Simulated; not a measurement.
# Sr2Nb2O7 (Cmc2_1): the dielectric response by several routes

Wanted: ε∞ of Sr2Nb2O7 (Cmc2_1) from perturbation theory, a sum over states and the RPA step of G0W0, with cost.

Program: an electronic-structure code. Level of theory: linear response on LDA, plane waves, PAW. Results are calculated unless marked as measured.

### Step 1. The starting structure

Symmetry: Cmc2_1, No. 36, orthorhombic system. The conventional cell has a = 3.933 Å, b = 26.726 Å, c = 5.683 Å, α = 90.00°, β = 90.00°, γ = 90.00°. Sr has 12 O at 2.54 to 2.98 Å nearest. Nearest to Sr lie 7 O at 2.44 to 3.03 Å. Nearest to Nb lie 6 O at 1.83 to 2.23 Å. Nearest to Nb lie 6 O at 1.84 to 2.19 Å. O has 2 Nb at 1.95 to 2.07 Å and 2 Sr at 2.54 Å nearest. Nearest to O lie 1 Nb at 1.83 Å and 3 Sr at 2.51 to 2.65 Å. Farther neighbours and most contacts between anions are not listed.

Geometry: measured cell, ions relaxed with LDA. The runs that relaxed it are not among those shown. The default PAW set here is soft_2. Its files were made with PBE.

### Step 2. Response to a homogeneous field

The response to a uniform field gives ε∞, a yardstick for the screening that GW builds on its mesh.

This step: dielectric response by perturbation theory, LDA, plane waves, PAW.

Contents of input.yaml:

```yaml
crystal:
  lattice:
    - [1.9665, -13.363, 0.0]
    - [1.9665, 13.363, 0.0]
    - [0.0, 0.0, 5.683]
  atoms:
    - { symbol: Sr, position: [0.5521877735, 0.4478122265, 0.5350979701] }
    - { symbol: Sr, position: [0.4478122265, 0.5521877735, 0.0350979701] }
    - { symbol: Sr, position: [0.2884570159, 0.7115429841, 0.4875494494] }
    - { symbol: Sr, position: [0.7115429841, 0.2884570159, 0.9875494494] }
    - { symbol: Nb, position: [0.1606484813, 0.8393515187, 0.5150898079] }
    - { symbol: Nb, position: [0.8393515187, 0.1606484813, 0.0150898079] }
    - { symbol: Nb, position: [0.9434264842, 0.0565735158, 0.5349215033] }
    - { symbol: Nb, position: [0.0565735158, 0.9434264842, 0.0349215033] }
    - { symbol: O, position: [0.0935471133, 0.9064528867, 0.3315407553] }
    - { symbol: O, position: [0.9064528867, 0.0935471133, 0.8315407553] }
    - { symbol: O, position: [0.2020724294, 0.7979275706, 0.2582045411] }
    - { symbol: O, position: [0.7979275706, 0.2020724294, 0.7582045411] }
    - { symbol: O, position: [0.5473132226, 0.4526867774, 0.0581390819] }
    - { symbol: O, position: [0.4526867774, 0.5473132226, 0.5581390819] }
    - { symbol: O, position: [0.9940311537, 0.0059688463, 0.2826369759] }
    - { symbol: O, position: [0.0059688463, 0.9940311537, 0.7826369759] }
    - { symbol: O, position: [0.8925161746, 0.1074838254, 0.3171551388] }
    - { symbol: O, position: [0.1074838254, 0.8925161746, 0.8171551388] }
    - { symbol: O, position: [0.3501854685, 0.6498145315, 0.0412420124] }
    - { symbol: O, position: [0.6498145315, 0.3501854685, 0.5412420124] }
    - { symbol: O, position: [0.7875113644, 0.2124886356, 0.234822764] }
    - { symbol: O, position: [0.2124886356, 0.7875113644, 0.734822764] }
kpoints:
  mp_grid: { grid: [6, 6, 4] }
hamiltonian:
  xc: lda
scf:
  occupations: { method: fixed }
dielectric: {}
```

Launch:

```
$ dft run input.yaml --threads 24 --pin off --max-ram 82944MiB --backend cuda --events-out ev --progress --plain --runs-dir out --devices 1 --max-vram 78GiB
```

Numbers of over 12 decimals in the logs are rounded to 6 here.

What it wrote:

```text
GPUs: using 1 of 1 available (devices: 1).
Engine: dft, aarch64-unknown-linux-gnu
Pseudopotentials: kind: paw
Pseudopotential: Sr, paw, valence charge 10, recommended cutoff 420 eV (normal), Sr.paw
Pseudopotential: Nb, paw, valence charge 13, recommended cutoff 420 eV (normal), Nb.paw
Pseudopotential: O, paw, valence charge 6, recommended cutoff 420 eV (normal), O.paw
Functional definition: SPW92
  exchange = slater_x
  correlation = pw_c
concurrent solve slots: 19 of 24 are kept, ahead of what memory takes: no pass of the eigensolver takes more rounds on 19
[...]
Crystal: 22 atoms, lattice volume = 298.680 Å³
Basis set: ecut = 420 eV, 5889 PW (Γ), exchange–correlation on 192×192×80 points (8 copies of the dense FFT grid, shifted against one another)
Bands: 110, of which v1, the nominal top of the filled ones, is band 88 counted from 1 (87 counted from 0)
Symmetry: 4 space group operations
k-points: 76 of 144 (irreducible under 1 space group operation, time reversal used)
Non-local potential: Sr, projectors of the file, l = 0: 3, l = 1: 2, l = 2: 2
Non-local potential: Nb, projectors of the file, l = 0: 3, l = 1: 2, l = 2: 2, l = 3: 1
Non-local potential: O, projectors of the file, l = 0: 2, l = 1: 2, l = 2: 1
PAW form: soft (Blöchl's): semilocal exchange-correlation on the pseudo side does not see the compensation charge
PAW frozen core: Sr, regenerated for the run's functional, and the local potential with it (the file was generated under x = pbe(κ = 0.804, μ = 0.219515), c = pbe(β = 0.066725))
PAW frozen core: Nb, regenerated for the run's functional, and the local potential with it (the file was generated under x = pbe(κ = 0.804, μ = 0.219515), c = pbe(β = 0.066725))
PAW frozen core: O, regenerated for the run's functional, and the local potential with it (the file was generated under x = pbe(κ = 0.804, μ = 0.219515), c = pbe(β = 0.066725))
PAW one-centre angular grid: Sr, 110 points (default); XC on 64 Gauss nodes
PAW one-centre angular grid: Nb, 590 points (default); XC on 64 Gauss nodes
PAW one-centre angular grid: O, 110 points (default); XC on 64 Gauss nodes
Initial density: superposition of atomic densities (neutral atoms: chi_scale 0, normalization atom), corrected by the library's trained network
Initial wavefunctions: pseudopotential atomic-orbital guess
[...]
Functional: x = slater, c = lda
SCF iter   1: F=—  HF=-39353.021678 eV  |F-HF|=—  |Δ(HF+E_count)|=         —  Δρ=1.82e-2  dr2=1.02e0  ethr=1.77e-3  ⟨swp⟩=5.0  Hψ=32994  notcnv=0  defer=1506
preconditioner: auto → Resta (q_TF=auto, 2.498 Å⁻¹)  ε∞=4.9  [insulator: Δε(μ)=2.431 eV  Ē_g=12.695 eV  n_scr=78 (ndim 8)  ℏωp=25.1 eV  f_vac=0.063  ε∞_Penn≈4.9]
SCF iter   2: F=—  HF=-39352.838388 eV  |F-HF|=—  |Δ(HF+E_count)|=   1.83e-1  Δρ=7.56e-3  dr2=1.38e-1  ethr=5.80e-4  ⟨swp⟩=2.1  Hψ=13142  notcnv=0  defer=1499
[...]
SCF iter  15: F=-39352.804745 eV  HF=-39352.804745 eV  |F-HF|=0.00e0  |Δ(HF+E_count)|=  3.64e-11  Δρ=6.18e-8  dr2=1.42e-11  ethr=1.00e-12  ⟨swp⟩=2.7  Hψ=14076  notcnv=0
SCF 1 converged in 15 iterations: F = -39352.804745 eV  dr2 = 1.42e-11
  greatest PAW one-centre occupation: 0.998 electrons in one spin orbital (limit 2), on the Nb atom at site 7 (counted from 0), in its partial waves of l = 0
the response reads at least the filled bands of the reference SCF and the lowest empty band at each k-point, and that SCF's band table does not vouch for those bands. The notice of the band table in this run's record says why
[...]
NSCF: frozen V_eff on 1 k-points
[...]
NSCF: frozen V_eff on 1 k-points
[...]
DFPT response loops at Γ: preconditioner auto → Resta (q_TF=auto, 2.498 Å⁻¹)  ε∞=4.8 (no band partly filled); β = 1.00, the filter's whole step (`scf.mixing.beta` (0.50) is not read by the response loops at its default; to damp them type it under 1.00, their step now; it binds the ground state too); Broyden in place of MSR1
── the response to a field inside a basis, on 8×8×6 k-points: an SCF that follows is theirs, and a resumed run solves both again ──
[...]
Bands: 89, of which v1, the nominal top of the filled ones, is band 88 counted from 1 (87 counted from 0)
k-points: 60 of 384 (time reversal used)
[...]
SCF 1 converged in 6 iterations: F = -39352.480672 eV  dr2 = 1.28e-8
[...]
SCF converged after 15 iterations
[...]
k-point 75: bands = ["-46.0937", "-46.0937", "-45.9119", "-45.9119", "-23.9480", "-23.9480", "-23.6364", "-23.6364", "-22.4725", "-22.4725", "-22.3813", "-22.3813", "-22.3317", "-22.3317", "-22.2903", "-22.2903", "-22.2504", "-22.2504", "-22.1082", "-22.1082", "-9.0697", "-9.0697", "-8.6460", "-8.6460", "-8.1979", "-8.1979", "-8.0641", "-8.0641", "-7.7077", "-7.7077", "-7.5418", "-7.5418", "-7.1788", "-7.1788", "-5 [...]
--- Dielectric response (ions clamped): 3 representative field directions + reference, inside a basis on a mesh of 384 k-points (Σ response iterations 24) ---
  ε∞ (high-frequency dielectric tensor):
        5.142689     0.000000     0.000000
        0.000000     4.538421     0.000000
        0.000000     0.000000     4.896844
  Born effective charges Z* (e; rows j = field, columns β = displacement):
    site 0:
         2.58754    0.00000    0.00000
         0.00000    2.13536    0.04699
         0.00000    0.26757    2.62932
    site 1:
         2.58754   -0.00000    0.00000
        -0.00000    2.13536   -0.04699
         0.00000   -0.26757    2.62932
    site 2:
         2.58685    0.00000    0.00000
         0.00000    2.93343    0.25282
         0.00000    0.01194    2.80766
    site 3:
         2.58685   -0.00000    0.00000
        -0.00000    2.93343   -0.25282
         0.00000   -0.01194    2.80766
    site 4:
         7.83828   -0.00000    0.00000
         0.00000    6.56955    0.03593
         0.00000   -0.49637    6.13145
    site 5:
         7.83828    0.00000    0.00000
        -0.00000    6.56955   -0.03593
         0.00000    0.49637    6.13145
    site 6:
         7.84992   -0.00000    0.00000
         0.00000    5.70984    0.51315
         0.00000   -0.10036    7.75447
    site 7:
         7.84992    0.00000    0.00000
        -0.00000    5.70984   -0.51315
         0.00000    0.10036    7.75447
    site 8:
        -1.90976    0.00000   -0.00000
         0.00000   -3.17668    1.75600
        -0.00000    1.77689   -3.86481
    site 9:
        -1.90976   -0.00000   -0.00000
        -0.00000   -3.17668   -1.75600
        -0.00000   -1.77689   -3.86481
    site 10:
        -1.58428   -0.00000   -0.00000
        -0.00000   -2.44865   -1.10636
        -0.00000   -1.13700   -2.91807
    site 11:
        -1.58428    0.00000   -0.00000
         0.00000   -2.44865    1.10636
        -0.00000    1.13700   -2.91807
    site 12:
        -6.01814   -0.00000   -0.00000
[...]
site 13:
[...]
site 14:
[...]
site 15:
[...]
site 16:
[...]
site 17:
[...]
site 18:
        -6.04137   -0.00000   -0.00000
         0.00000   -1.61412    0.01074
        -0.00000   -0.04318   -1.28113
    site 19:
        -6.04137    0.00000   -0.00000
        -0.00000   -1.61412   -0.01074
        -0.00000    0.04318   -1.28113
    site 20:
        -1.86117   -0.00000   -0.00000
        -0.00000   -3.03998   -0.96348
        -0.00000   -1.08323   -2.69336
    site 21:
        -1.86117    0.00000   -0.00000
         0.00000   -3.03998    0.96348
        -0.00000    1.08323   -2.69336
  Z* charge neutrality: 1.789e-2 e pre-enforcement
  solved inside a basis spanned on kpoints, on 8×8×6 k-points, taken by the longest dipole's decay: ε∞ is read to err by 2.7e-2, Z* by 8.2e-2 e (field_mesh: kpoints solves on kpoints); Z* is corrected for what the basis lacks
```

It took 36 s on 1 × NVIDIA GB200 (shared by 2 runs) with 24 threads of Arm Neoverse V2, shared host; peak memory 9.8 GiB.

Numbers from this step:

- stated error of ε∞: 0.027

One over ε∞ averages 0.21, somewhat under the quarter of exact exchange in PBE0.

High-frequency dielectric tensor:

```
5.14 0.00 0.00
0.00 4.54 0.00
0.00 0.00 4.90
```

Born effective charge (e), principal values of the symmetric part by kind of site:

| atom | atoms with these values | low | middle | high | mean |
| --- | --- | --- | --- | --- | --- |
| Sr1 | 2 | 2.09 | 2.59 | 2.68 | 2.45 |
| Sr3 | 2 | 2.59 | 2.72 | 3.02 | 2.78 |
| Nb5 | 2 | 6.03 | 6.67 | 7.84 | 6.85 |
| Nb7 | 2 | 5.69 | 7.78 | 7.85 | 7.10 |
| O9 | 2 | -5.32 | -1.91 | -1.72 | -2.98 |
| O11 | 2 | -3.83 | -1.58 | -1.54 | -2.32 |
| O13 | 2 | -6.02 | -1.74 | -1.32 | -3.02 |
| O15 | 2 | -4.81 | -2.02 | -1.60 | -2.81 |
| O17 | 2 | -4.88 | -1.43 | -1.29 | -2.53 |
| O19 | 2 | -6.04 | -1.61 | -1.28 | -2.98 |
| O21 | 2 | -3.90 | -1.86 | -1.83 | -2.53 |

In full for Sr3:

```
2.59 0.00 0.00
0.00 2.93 0.25
0.00 0.01 2.81
```

### Step 3. Independent-particle spectrum

The independent-particle spectrum shows where the oscillator strength lies, before excitons and local fields.

This step: independent-particle optics on LDA, plane waves, PAW.

input.yaml, as its differences from that of step 2:

```diff
@@ -34,2 +34,4 @@
   occupations: { method: fixed }
-dielectric: {}
+  n_extra_bands: 204
+output:
+  optics: { e_range: [0, 25], de: 0.1, sigma: 0.2 }
```

What it wrote:

```text
basis.fft_grid_basis auto: the FFT boxes are laid along the combinations [[1, 1, 0], [0, 1, 0], [0, 0, 1]] of the cell's own vectors, 3.933, 13.507 and 5.683 Å long. The dense box has 27×96×40 points. Along the cell's own vectors, as sized, it would have 96×96×40, 3.56 times as many. Of the 4 symmetry operations that the crystal satisfies within crystal.symmetry.tolerance (time reversal apart; of a slab, those that k [...]
[...]
GPUs: using 1 of 1 available (devices: 1).
[...]
Crystal: 22 atoms, lattice volume = 298.680 Å³
Basis set: ecut = 420 eV, 5889 PW (Γ), FFT grids on a1+a2, a2, a3
Bands: 292, of which v1, the nominal top of the filled ones, is band 88 counted from 1 (87 counted from 0)
[... 1 set-up line as in the run before ...]
[...]
k-points: 39 of 144 (time reversal used)
[...]
SCF iter   1: F=—  HF=-39353.022142 eV  |F-HF|=—  |Δ(HF+E_count)|=         —  Δρ=1.81e-2  dr2=1.02e0  ethr=1.77e-3  ⟨swp⟩=5.0  Hψ=40877  notcnv=0  defer=7869
[...]
SCF iter   5: F=—  HF=-39352.804459 eV  |F-HF|=—  |Δ(HF+E_count)|=   1.59e-3  Δρ=4.58e-4  dr2=3.82e-4  ethr=3.96e-6  ⟨swp⟩=1.9  Hψ=5970  notcnv=0  defer=7874
[...]
SCF 1 converged in 15 iterations: F = -39352.804738 eV  dr2 = 6.85e-12
[...]
SCF converged after 15 iterations
[...]
```

It took 32 s on 1 × NVIDIA GB200 (shared by 2 runs) with 24 threads; peak memory 8.5 GiB; 4.7 min of CPU time.

Numbers from this step:

| Quantity | Value |
| --- | --- |
| ε∞ without local fields (xx, yy, zz) | 5.327, 5.187, 5.463 |
| electrons in the f-sum (xx, yy, zz) | 131.7, 131.4, 131.2 |
| bands in the explicit sum (the static value is completed to all bands) | 292 |

The sum gives ε∞ = 5.33, 5.19 and 5.46 without local fields.

Independent particles, no local fields, Gaussian width 0.2 eV. Table of ε₂ by photon energy; read off at these points:

| photon energy (eV) | xx | yy | zz |
| --- | --- | --- | --- |
| 2.0 | 0 | 0 | 0 |
| 3.0 | 0.0932 | 0.00240 | 0.0225 |
| 4.0 | 4.11 | 2.78 | 3.36 |
| 5.0 | 8.19 | 7.24 | 8.13 |
| 5.2 | 8.24 | 7.82 | 9.29 |
| 5.4 | 6.68 | 7.23 | 9.98 |
| 6.0 | 3.08 | 4.17 | 5.14 |
| 7.0 | 2.40 | 2.39 | 2.45 |
| 8.0 | 3.43 | 5.18 | 4.87 |
| 8.3 | 3.64 | 5.78 | 5.47 |
| 8.4 | 3.77 | 5.73 | 5.58 |
| 9.0 | 4.44 | 4.61 | 4.23 |
| 10.0 | 4.28 | 4.00 | 3.97 |
| 11.0 | 3.62 | 2.59 | 3.12 |
| 12.0 | 2.27 | 1.97 | 2.18 |
| 13.0 | 1.82 | 1.34 | 1.53 |
| 14.0 | 1.13 | 1.12 | 1.02 |
| 15.0 | 1.04 | 0.962 | 0.926 |
| 16.0 | 0.896 | 1.12 | 0.930 |
| 17.0 | 1.23 | 1.06 | 1.08 |
| 18.0 | 1.34 | 1.20 | 1.12 |
| 19.0 | 1.29 | 1.24 | 1.15 |
| 20.0 | 1.72 | 1.80 | 1.46 |
| 21.0 | 1.49 | 2.04 | 1.89 |
| 22.0 | 1.91 | 2.16 | 2.77 |
| 22.6 | 2.61 | 2.54 | 2.85 |
| 23.0 | 2.13 | 2.20 | 2.18 |
| 24.0 | 1.61 | 1.55 | 1.54 |
| 25.0 | 1.28 | 1.17 | 1.23 |

The loss function has structure finer than the step of the table below, so its rows give means over 1 eV, whole bins alone (the curve runs from 0 to 25 eV). Peaks (eV: height): xx 6.0: 0.282, 14.2: 0.885, 20.6: 0.452; yy 6.2: 0.244, 13.7: 0.780; zz 6.4: 0.325, 13.8: 0.912, 24.8: 0.899.

Independent particles, no local fields, Gaussian width 0.2 eV. Loss function against photon energy; means over each step:

| photon energy (eV) | xx | yy | zz |
| --- | --- | --- | --- |
| 2 | 1.1e-6 | 0 | 0 |
| 3 | 0.00500 | 0.00129 | 0.00223 |
| 4 | 0.0473 | 0.0344 | 0.0322 |
| 5 | 0.102 | 0.0854 | 0.0665 |
| 6 | 0.254 | 0.201 | 0.205 |
| 7 | 0.172 | 0.144 | 0.169 |
| 8 | 0.159 | 0.136 | 0.151 |
| 9 | 0.178 | 0.203 | 0.220 |
| 10 | 0.221 | 0.250 | 0.252 |
| 11 | 0.290 | 0.371 | 0.322 |
| 12 | 0.431 | 0.525 | 0.455 |
| 13 | 0.573 | 0.709 | 0.688 |
| 14 | 0.833 | 0.731 | 0.869 |
| 15 | 0.660 | 0.573 | 0.686 |
| 16 | 0.481 | 0.463 | 0.512 |
| 17 | 0.402 | 0.413 | 0.438 |
| 18 | 0.411 | 0.368 | 0.422 |
| 19 | 0.387 | 0.309 | 0.355 |
| 20 | 0.394 | 0.339 | 0.323 |
| 21 | 0.392 | 0.401 | 0.347 |
| 22 | 0.364 | 0.392 | 0.320 |
| 23 | 0.438 | 0.424 | 0.429 |
| 24 | 0.566 | 0.588 | 0.631 |

### Step 4. RPA screening from the G0W0 run

Now the one-shot GW correction: screening in the RPA, then the self-energy of the levels asked for.

This step: G0W0 on LDA, plane waves, PAW.

input.yaml, as its differences from that of step 3:

```diff
@@ -29,3 +29,3 @@
 kpoints:
-  mp_grid: { grid: [6, 6, 4] }
+  mp_grid: { grid: [4, 4, 2] }
 hamiltonian:
@@ -34,4 +34,7 @@
   occupations: { method: fixed }
-  n_extra_bands: 204
-output:
-  optics: { e_range: [0, 25], de: 0.1, sigma: 0.2 }
+gw:
+  n_empty_bands: 891
+  ecut_chi: 120.0
+  qp_bands: [v4, c4]
+  qp_kpoints: band_edges
+  screening: { model: contour_deformation }
```

What it wrote:

```text
GPUs: using 1 of 1 available (devices: 1).
[...]
Crystal: 22 atoms, lattice volume = 298.680 Å³
Basis set: ecut = 420 eV, 5889 PW (Γ)
Bands: 110, of which v1, the nominal top of the filled ones, is band 88 counted from 1 (87 counted from 0)
[... 1 set-up line as in the run before ...]
[...]
k-points: 14 of 32
[...]
7    90     12.4450   -14.5022    -4.9243   -20.8310  0.7682    13.8813    13.8495  root
     7    91     12.7458   -14.8157    -5.2215   -21.4243  0.7543    14.1718    14.1329  root
[...]
13    89     11.0974   -13.9813    -4.5561   -19.8136  0.7793    12.3942    12.3735  root
    13    90     11.0974   -13.9813    -4.5561   -19.8136  0.7793    12.3942    12.3735  root
    13    91     11.7062   -13.9543    -4.7051   -19.9979  0.7760    13.0700    13.0447  root
    13    92     11.7062   -13.9543    -4.7051   -19.9979  0.7760    13.0700    13.0447  root
[key lines of the parts left out:]
SCF converged after 11 iterations
```

The job ended after 83 s (1 × NVIDIA GB200 (shared by 2 runs) with 24 threads; peak memory 4.4 GiB; 3.5 min of CPU time).

Numbers from this step:

- bands summed: 979
- RPA ε∞ on this mesh (eigenvalues): 4.400, 4.863, 4.890
- plane waves in the screening matrix: 887
- G0W0 gap on the mesh: 4.253 eV
- k of the valence top: 0, -0.5, 0
- k of the conduction bottom: 0, 0, 0
- starting gap on the mesh: 2.652 eV
- least direct G0W0 gap on the computed points: 4.392 eV

The gap on the mesh goes from 2.65 eV to 4.25 eV, a correction of +1.60 eV. Between the two edge states, bare exchange in place of the xc potential would open the gap by 10.68 eV, and correlation takes back 9.07 eV.

Mean over the mesh in bins of 0.25 1/Å. Table of static inverse dielectric function, diagonal by length of q+G:

| length of q+G (Å⁻¹) | static inverse dielectric function, diagonal |
| --- | --- |
| 0.12 | 0.230 |
| 0.29 | 0.245 |
| 0.52 | 0.269 |
| 0.77 | 0.325 |
| 1.02 | 0.387 |
| 1.26 | 0.449 |
| 1.50 | 0.510 |
| 1.75 | 0.569 |
| 2.01 | 0.627 |
| 2.27 | 0.675 |
| 2.50 | 0.717 |
| 2.76 | 0.755 |
| 3.00 | 0.785 |
| 3.26 | 0.814 |
| 3.50 | 0.836 |
| 3.75 | 0.857 |
| 4.00 | 0.875 |
| 4.25 | 0.892 |
| 4.51 | 0.907 |
| 4.75 | 0.920 |
| 5.00 | 0.932 |
| 5.25 | 0.942 |
| 5.50 | 0.951 |

### Step 5. The values together

Times are wall times on 1 × NVIDIA GB200 (shared by 2 runs) with 24 threads of Arm Neoverse V2, shared host, good to a factor of about two.

| method | mesh | ε∞, low | middle | high | mean | time |
| --- | --- | --- | --- | --- | --- | --- |
| perturbation theory (local fields and xc kernel) | 6×6×4 (response on 384 points) | 4.54 | 4.90 | 5.14 | 4.86 | 36 s |
| sum over states (no local fields) | 6×6×4 | 5.19 | 5.33 | 5.46 | 5.33 | 32 s |
| RPA with local fields, on the GW mesh | 4×4×2 | 4.40 | 4.86 | 4.89 | 4.72 | 83 s |

### Step 6. What came out

```
perturbation theory (local fields and xc kernel) : 4.54, 4.90, 5.14
sum over states (no local fields)                : 5.19, 5.33, 5.46
RPA with local fields, on the GW mesh            : 4.40, 4.86, 4.89
```

**Reading.** Mean Born effective charge: Sr1 2.45, Sr3 2.78, Nb5 6.85, Nb7 7.10, O9 -2.98, O11 -2.32 e. Distinct peaks of the ε₂ (xx) stand at 5.1, 9.1 and 22.6 eV; the one at 5.1 eV is strongest. Distinct peaks of the loss function (xx) stand at 6.0, 14.2 and 20.6 eV; the one at 14.2 eV is strongest. The sum without local fields gives 5.33 in the mean against 4.86 by perturbation theory; local fields lower ε∞ and the xc kernel gives part of it back, though the sum also carries the error of its own mesh. The RPA values on the 4×4×2 mesh average 0.97 times those of perturbation theory (means 4.72 and 4.86). Without the xc kernel RPA should lie a little lower, and the mean does, by little. LDA usually puts the gap too low, which tends to raise ε∞. Ions are clamped, so the lattice part of the static constant is not in these numbers.

[Paths, hosts, dates, memory and timing lines, banners, echoed tables and standing remarks are left out of the program output.]

[Logs are printed without paths, hosts, clocks, repeated set-up lines and the standing remarks that a program may print on its own settings, such as how far it seeks lower states.]

[Runs of the session that timed out or met a known fault of the program may be left out.]

[Cells called generated may have been cut or substituted from an entry of the Crystallography Open Database or the Materials Project.]

[Hosts, paths, dates, database ids (printed as entryN), source tags and the programs' standing remarks are cut or masked in the printed files.]
